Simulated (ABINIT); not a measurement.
# Completion of the band sum in GW: CaF2 (Fluorite)

Aim: few bands, with and without a completion of the sum over empty states, for CaF2 (Fluorite).

Method: PBE and many-body steps on it, plane waves, in ABINIT 10.8.3.

### Step 1. Starting point

It takes space group Fm-3m (No. 225, cubic). Conventional cell: a = 5.462 Å, b = 5.462 Å, c = 5.462 Å, α = 90.00°, β = 90.00°, γ = 90.00°. Nearest to Ca lie 8 F at 2.37 Å. Nearest to F lie 4 Ca at 2.37 Å. Farther neighbours and most contacts between anions are not listed.

The cell and positions come from the Crystallography Open Database and are kept as given unless a step says otherwise.

### Step 2. Empty states on the mesh, 6×6×6 mesh, 141 bands

This step: ABINIT 10.8.3; DFT, PBE, plane waves, norm-conserving pseudopotentials.

The sums over transitions need many empty states on a uniform mesh; this step solves for them.

The input, run.abi:

```
acell 3*1.0 Angstrom
rprim 
  0.000000000000 2.731000000000 2.731000000000
  2.731000000000 0.000000000000 2.731000000000
  2.731000000000 2.731000000000 -0.000000000000
ntypat 2
znucl 20 9
natom 3
typat 1 2 2
xred 
  0.000000000000 0.000000000000 0.000000000000
  0.250000000000 0.250000000000 0.250000000000
  0.750000000000 0.750000000000 0.750000000000
pp_dirpath "pseudos"
pseudos "Ca.upf, F.upf"
ecut 36
ngkpt 6 6 6
nshiftk 1
shiftk 0 0 0
kptopt 1
chksymbreak 0
irdden 1
istwfk *1
nband 141
prtvol 0
optdriver 6
gwr_task "HDIAGO"
paral_kgb 0
occopt 1
indata_prefix "in"
outdata_prefix "out"
tmpdata_prefix "tmp"
```

Run with:

```
$ OMP_NUM_THREADS=1 mpirun -n 4 abinit run.abi > log
```

The log of the run:

```text
.Version 10.8.3 of ABINIT. v10.8.2 released Aug 2026.

 Symmetries : space group Fm -3 m (#225); Bravais cF (face-center cubic)
[... echo of the input left out ...]
== DATASET  1 ==================================================================
-   mpi_nproc: 4, omp_nthreads: 1 (-1 if OMP is not activated)

--- !DatasetInfo
iteration_state: {dtset: 1, }
dimensions: {natom: 3, nkpt: 16, mband: 141, nsppol: 1, nspinor: 1, nspden: 1, mpw: 2874, }
cutoff_energies: {ecut:  36.0, pawecutdg:  -1.0, }
[...]
Indirect band gap semiconductor
 Fundamental gap:     7.332 (eV)
   VBM:     1.210 (eV) at k: [ 5.0000E-01,  5.0000E-01,  0.0000E+00]
   CBM:     8.542 (eV) at k: [ 0.0000E+00,  0.0000E+00,  0.0000E+00]
 Direct gap:         7.585 (eV) at k: [ 0.0000E+00,  0.0000E+00,  0.0000E+00]

== END DATASET(S) ==============================================================
================================================================================

 -outvars: echo values of variables after computation  --------
           etotal      0.0000000000E+00
            nband         141
             nkpt          16
          spgroup         225
 [... the other variables as echoed above ...]

 Calculation completed.
```

The job ended after 72 s (4 MPI ranks of Arm Neoverse V1, shared host; peak memory 2 GiB).

This step gave:

```
gap                                                           : 7.332 eV
k of the valence top                                          : 0.5, 0.5, 0
k of the conduction bottom                                    : 0, 0, 0
least direct gap                                              : 7.585 eV
k points computed                                             : 16
lowest point of the top converged band, above the valence top : 111.6857 eV
```

On this mesh the gap is 7.332 eV.

The density comes from a self-consistent run that is not shown.

### Step 3. Screening, 6×6×6 mesh, 133 bands, screening to 190.5 eV

The RPA dielectric matrix is built and inverted for each q.

This step: RPA screening on PBE, plane waves, norm-conserving pseudopotentials.

Changes to run.abi since step 2:

```diff
@@ -21,10 +21,11 @@
 chksymbreak 0
-irdden 1
 istwfk *1
-nband 141
-prtvol 0
-optdriver 6
-gwr_task "HDIAGO"
-paral_kgb 0
 occopt 1
+irdwfk 1
+optdriver 3
+nband 133
+ecuteps 7
+inclvkb 2
+awtr 1
+symchi 1
 indata_prefix "in"
```

The log of the run:

```text
.Version 10.8.3 of ABINIT. v10.8.2 released Aug 2026.

 Symmetries : space group Fm -3 m (#225); Bravais cF (face-center cubic)
[... echo of the input left out ...]
== DATASET  1 ==================================================================
-   mpi_nproc: 4, omp_nthreads: 1 (-1 if OMP is not activated)

--- !DatasetInfo
iteration_state: {dtset: 1, }
dimensions: {natom: 3, nkpt: 16, mband: 133, nsppol: 1, nspinor: 1, nspden: 1, mpw: 2874, }
cutoff_energies: {ecut:  36.0, pawecutdg:  -1.0, }
electrons: {nelect:   2.40000000E+01, charge:   0.00000000E+00, occopt:   1.00000000E+00, tsmear:   1.00000000E-02, }

 SCREENING: Calculation of the susceptibility and dielectric matrices

 Based on a program developped by R.W. Godby, V. Olevano, G. Onida, and L. Reining.
 Incorporated in ABINIT by V. Olevano, G.-M. Rignanese, and M. Torrent.
.Using double precision arithmetic ; gwpc =  8

[... cell and pseudopotentials left out ...]
--------------------------------------------------------------------------------

 ==== K-mesh for the wavefunctions ====
 Number of points in the irreducible wedge :    16
[... list of points left out ...]
 Together with 48 symmetry operations and time-reversal symmetry
 yields   216 points in the full Brillouin Zone.

 ==== Q-mesh for the screening function ====
 Number of points in the irreducible wedge :    16
[... list of points left out ...]
 Together with 48 symmetry operations and time-reversal symmetry
 yields   216 points in the full Brillouin Zone.

 setmesh: FFT mesh size selected  =    30x   30x   30
          total number of points  =        27000

 vcoul_init : cutoff-mode = AUXILIARY_FUNCTION
 q-points for optical limit:   1
     1)      0.000010    0.000020    0.000030

- screening: taking advantage of time-reversal symmetry
- Maximum band index for partially occupied states nbvw = 12
- Remaining bands to be divided among processors   nbcw = 121
- Number of bands treated by each node ~30

 Number of electrons calculated from density =   24.0000; Expected =   24.0000
 average of density, n =  0.087301
 r_s =    1.3984
 omega_plasma =   28.5013 [eV]

 calculating chi0 at frequencies [eV] :
  1    0.000000E+00    0.000000E+00
  2    0.000000E+00    2.850135E+01

--------------------------------------------------------------------------------
  q-point number  1        q = ( 0.000000, 0.000000, 0.000000) [r.l.u.]
--------------------------------------------------------------------------------
[... chi0 elements left out ...]
 For q-point:  0.000010 0.000020 0.000030
  dielectric constant =   2.1793
  dielectric constant without local fields =   2.3639

  Average fulfillment of the sum rule on Im[epsilon] for q-point    1 :     68.27  [%]
[... wings left out ...]
  q-point number  2        q = ( 0.166667, 0.000000, 0.000000) [r.l.u.]
--------------------------------------------------------------------------------
[... chi0 elements left out ...]
  Average fulfillment of the sum rule on Im[epsilon] for q-point    2 :     79.61  [%]

 [... 14 further q-points ...]
```

It took 4.5 min on 4 MPI ranks; peak memory 1.7 GiB.

Numbers from this step:

* ε∞ with local fields, on this mesh, along the program's q direction: 2.179
* the same without local fields: 2.364
* plasma frequency: 28.50 eV
* plane waves in the screening matrix: 259

Local fields lower ε∞ by 8 %.

### Step 4. 133 bands

The self-energy is evaluated for the states that the input lists, and the levels follow from it, in one-shot runs by the linearised quasiparticle equation.

This step: G0W0 on PBE, plane waves, norm-conserving pseudopotentials.

Changes to run.abi since step 3:

```diff
@@ -24,8 +24,17 @@
 irdwfk 1
-optdriver 3
+optdriver 4
 nband 133
+gwcalctyp 0
+ecutsigx 36
+symsigma 1
+nkptgw 2
+kptgw 
+  0.5000000000 0.5000000000 0.0000000000
+  0.0000000000 0.0000000000 0.0000000000
+bdgw 
+  10 14
+  10 15
 ecuteps 7
-inclvkb 2
-awtr 1
-symchi 1
+irdscr 1
+ppmodel 1
 indata_prefix "in"
```

The log of the run:

```text
.Version 10.8.3 of ABINIT. v10.8.2 released Aug 2026.

 Symmetries : space group Fm -3 m (#225); Bravais cF (face-center cubic)
[... echo of the input left out ...]
== DATASET  1 ==================================================================
-   mpi_nproc: 4, omp_nthreads: 1 (-1 if OMP is not activated)

--- !DatasetInfo
iteration_state: {dtset: 1, }
dimensions: {natom: 3, nkpt: 16, mband: 133, nsppol: 1, nspinor: 1, nspden: 1, mpw: 2874, }
cutoff_energies: {ecut:  36.0, pawecutdg:  -1.0, }
electrons: {nelect:   2.40000000E+01, charge:   0.00000000E+00, occopt:   1.00000000E+00, tsmear:   1.00000000E-02, }

 SIGMA: Calculation of the GW corrections

 Based on a program developped by R.W. Godby, V. Olevano, G. Onida, and L. Reining.
 Incorporated in ABINIT by V. Olevano, G.-M. Rignanese, and M. Torrent.
.Using double precision arithmetic ; gwpc =  8

[... cell and pseudopotentials left out ...]
--------------------------------------------------------------------------------

 ==== K-mesh for the wavefunctions ====
 Number of points in the irreducible wedge :    16
[... list of points left out ...]
 Together with 48 symmetry operations and time-reversal symmetry
 yields   216 points in the full Brillouin Zone.

 ==== Q-mesh for screening function ====
 Number of points in the irreducible wedge :    16
[... list of points left out ...]
 Together with 48 symmetry operations and time-reversal symmetry
 yields   216 points in the full Brillouin Zone.

 vcoul_init : cutoff-mode = AUXILIARY_FUNCTION
 q-points for optical limit:   1
     1)      0.000010    0.000020    0.000030
 setmesh: FFT mesh size selected  =    40x   40x   40
          total number of points  =        64000

 Number of electrons calculated from density =   24.0000; Expected =   24.0000
 average of density, n =  0.087301
 r_s =    1.3984
 omega_plasma =   28.5013 [eV]

 === KS Band Gaps ===
  >>>> For spin  1
   Minimum direct gap =   7.5850 [eV], located at k-point      :   0.0000  0.0000  0.0000
   Fundamental gap    =   7.3322 [eV], Top of valence bands at :   0.5000  0.5000  0.0000
                                       Bottom of conduction at :   0.0000  0.0000  0.0000
 SIGMA fundamental parameters:
 PLASMON POLE MODEL  1
 number of plane-waves for SigmaX                 2741
 number of plane-waves for SigmaC and W            259
 number of plane-waves for wavefunctions          2741
 number of bands                                   133
 number of independent spin polarizations            1
 number of spinorial components                      1
 number of k-points in IBZ                          16
 number of q-points in IBZ                          16
 number of symmetry operations                      48
 number of k-points in BZ                          216
 number of q-points in BZ                          216
 number of frequencies for dSigma/dE                 9
 frequency step for dSigma/dE [eV]                0.25
 number of omega for Sigma on real axis              0
 max omega for Sigma on real axis  [eV]           0.00
 zcut for avoiding poles [eV]                     0.10

 EPSILON^-1 parameters (SCR file):
 dimension of the eps^-1 matrix on file            259
 dimension of the eps^-1 matrix used               259
 number of plane-waves for wavefunctions          2741
 number of bands                                   133
 number of q-points in IBZ                          16
 number of frequencies                               2
 number of real frequencies                          1
 number of imag frequencies                          1

 matrix elements of self-energy operator (all in [eV])

 Perturbative Calculation

--- !SelfEnergy_ee
iteration_state: {dtset: 1, }
kpoint     : [   0.500,    0.500,    0.000, ]
spin       : 1
KS_gap     :    8.145
QP_gap     :   12.498
Delta_QP_KS:    4.353
data: !SigmaeeData |
     Band     E0 <VxcDFT>   SigX SigC(E0)      Z dSigC/dE  Sig(E)    E-E0       E
       10   0.851 -22.573 -30.137   4.972   0.814  -0.228 -24.684  -2.112  -1.261
       11   0.851 -22.573 -30.137   4.972   0.814  -0.228 -24.684  -2.112  -1.261
       12   1.210 -23.182 -30.767   5.057   0.814  -0.229 -25.239  -2.057  -0.848
       13   9.354 -13.312  -7.386  -3.307   0.877  -0.141 -11.016   2.296  11.650
       14  10.751 -15.901  -8.408  -3.915   0.873  -0.146 -12.779   3.122  13.873

--- !SelfEnergy_ee
iteration_state: {dtset: 1, }
kpoint     : [   0.000,    0.000,    0.000, ]
spin       : 1
KS_gap     :    7.585
QP_gap     :   10.623
Delta_QP_KS:    3.038
data: !SigmaeeData |
     Band     E0 <VxcDFT>   SigX SigC(E0)      Z dSigC/dE  Sig(E)    E-E0       E
       10   0.957 -22.744 -30.353   4.999   0.814  -0.228 -24.870  -2.126  -1.169
       11   0.957 -22.744 -30.353   4.999   0.814  -0.228 -24.870  -2.126  -1.169
       12   0.957 -22.744 -30.353   4.999   0.814  -0.228 -24.870  -2.126  -1.169
       13   8.542  -9.286  -5.120  -3.141   0.890  -0.124  -8.373   0.912   9.454
       14  10.399 -14.763  -7.265  -3.970   0.875  -0.143 -11.677   3.086  13.485
       15  10.399 -14.763  -7.265  -3.970   0.875  -0.143 -11.677   3.086  13.485

== END DATASET(S) ==============================================================
================================================================================

 -outvars: echo values of variables after computation  --------
           etotal      0.0000000000E+00
            nband         133
             nkpt          16
          spgroup         225
 [... the other variables as echoed above ...]

 Calculation completed.
```

Run time: 31 s. Hardware: 4 MPI ranks; peak memory 1.7 GiB; 2.1 min of CPU time.

Numbers from this step:

- G0W0 gap on the points computed: 10.30 eV
- starting gap on the mesh: 7.332 eV
- k of the valence top: 0.5, 0.5, 0
- k of the conduction bottom: 0, 0, 0
- Z at the valence top: 0.814
- Z at the conduction bottom: 0.89
- least direct G0W0 gap on the computed points: 10.62 eV

The gap on the mesh goes from 7.33 eV to 10.30 eV, a correction of +2.97 eV.

### Step 5. Screening, 6×6×6 mesh, 22 bands, screening to 190.5 eV

This step: RPA screening on PBE, plane waves, norm-conserving pseudopotentials.

Changes to run.abi since step 4:

```diff
@@ -24,17 +24,8 @@
 irdwfk 1
-optdriver 4
-nband 133
-gwcalctyp 0
-ecutsigx 36
-symsigma 1
-nkptgw 2
-kptgw 
-  0.5000000000 0.5000000000 0.0000000000
-  0.0000000000 0.0000000000 0.0000000000
-bdgw 
-  10 14
-  10 15
+optdriver 3
+nband 22
 ecuteps 7
-irdscr 1
-ppmodel 1
+inclvkb 2
+awtr 1
+symchi 1
 indata_prefix "in"
```

The log of the run:

```text
.Version 10.8.3 of ABINIT. v10.8.2 released Aug 2026.

 Symmetries : space group Fm -3 m (#225); Bravais cF (face-center cubic)
[... echo of the input left out ...]
== DATASET  1 ==================================================================
-   mpi_nproc: 4, omp_nthreads: 1 (-1 if OMP is not activated)

--- !DatasetInfo
iteration_state: {dtset: 1, }
dimensions: {natom: 3, nkpt: 16, mband: 22, nsppol: 1, nspinor: 1, nspden: 1, mpw: 2874, }
cutoff_energies: {ecut:  36.0, pawecutdg:  -1.0, }
electrons: {nelect:   2.40000000E+01, charge:   0.00000000E+00, occopt:   1.00000000E+00, tsmear:   1.00000000E-02, }

 SCREENING: Calculation of the susceptibility and dielectric matrices

 Based on a program developped by R.W. Godby, V. Olevano, G. Onida, and L. Reining.
 Incorporated in ABINIT by V. Olevano, G.-M. Rignanese, and M. Torrent.
.Using double precision arithmetic ; gwpc =  8

[... cell and pseudopotentials left out ...]
--------------------------------------------------------------------------------

 ==== K-mesh for the wavefunctions ====
 Number of points in the irreducible wedge :    16
[... list of points left out ...]
 Together with 48 symmetry operations and time-reversal symmetry
 yields   216 points in the full Brillouin Zone.

 ==== Q-mesh for the screening function ====
 Number of points in the irreducible wedge :    16
[... list of points left out ...]
 Together with 48 symmetry operations and time-reversal symmetry
 yields   216 points in the full Brillouin Zone.

 setmesh: FFT mesh size selected  =    30x   30x   30
          total number of points  =        27000

 vcoul_init : cutoff-mode = AUXILIARY_FUNCTION
 q-points for optical limit:   1
     1)      0.000010    0.000020    0.000030

- screening: taking advantage of time-reversal symmetry
- Maximum band index for partially occupied states nbvw = 12
- Remaining bands to be divided among processors   nbcw = 10
- Number of bands treated by each node ~2

 Number of electrons calculated from density =   24.0000; Expected =   24.0000
 average of density, n =  0.087301
 r_s =    1.3984
 omega_plasma =   28.5013 [eV]

 calculating chi0 at frequencies [eV] :
  1    0.000000E+00    0.000000E+00
  2    0.000000E+00    2.850135E+01

--------------------------------------------------------------------------------
  q-point number  1        q = ( 0.000000, 0.000000, 0.000000) [r.l.u.]
--------------------------------------------------------------------------------
[... chi0 elements left out ...]
 For q-point:  0.000010 0.000020 0.000030
  dielectric constant =   1.9849
  dielectric constant without local fields =   2.1138

  Average fulfillment of the sum rule on Im[epsilon] for q-point    1 :     14.42  [%]
[... wings left out ...]
  q-point number  2        q = ( 0.166667, 0.000000, 0.000000) [r.l.u.]
--------------------------------------------------------------------------------
[... chi0 elements left out ...]
  Average fulfillment of the sum rule on Im[epsilon] for q-point    2 :     33.57  [%]

 [... 14 further q-points ...]
```

Run time: 29 s. Hardware: 4 MPI ranks; peak memory 0.84 GiB.

This step gave:

| Property | Result |
| --- | --- |
| ε∞ with local fields, on this mesh, along the program's q direction | 1.985 |
| the same without local fields | 2.114 |
| plasma frequency | 28.50 eV |
| plane waves in the screening matrix | 259 |

(Continued in part 2 of 2.)

[Paths, hosts, dates, memory and timing lines, banners, echoed tables and standing remarks are left out of the program output.]

[Logs are printed without paths, hosts, clocks, repeated set-up lines and the standing remarks that a program may print on its own settings, such as how far it seeks lower states.]

[Runs of the session that timed out or met a known fault of the program may be left out.]

[Hosts, paths, dates, database ids (printed as entryN), source tags and the programs' standing remarks are cut or masked in the printed files.]

[G0W0 gaps are taken among the corrected bands and points alone; a level outside them can change the order at an edge.]

[Where the unnamed code stands beside ABINIT at settings called matched, ABINIT's density can come from a denser mesh and the files from another edition; pairs whose starting gaps differed by over 0.03 eV were left out, so agreement reads better than it is.]
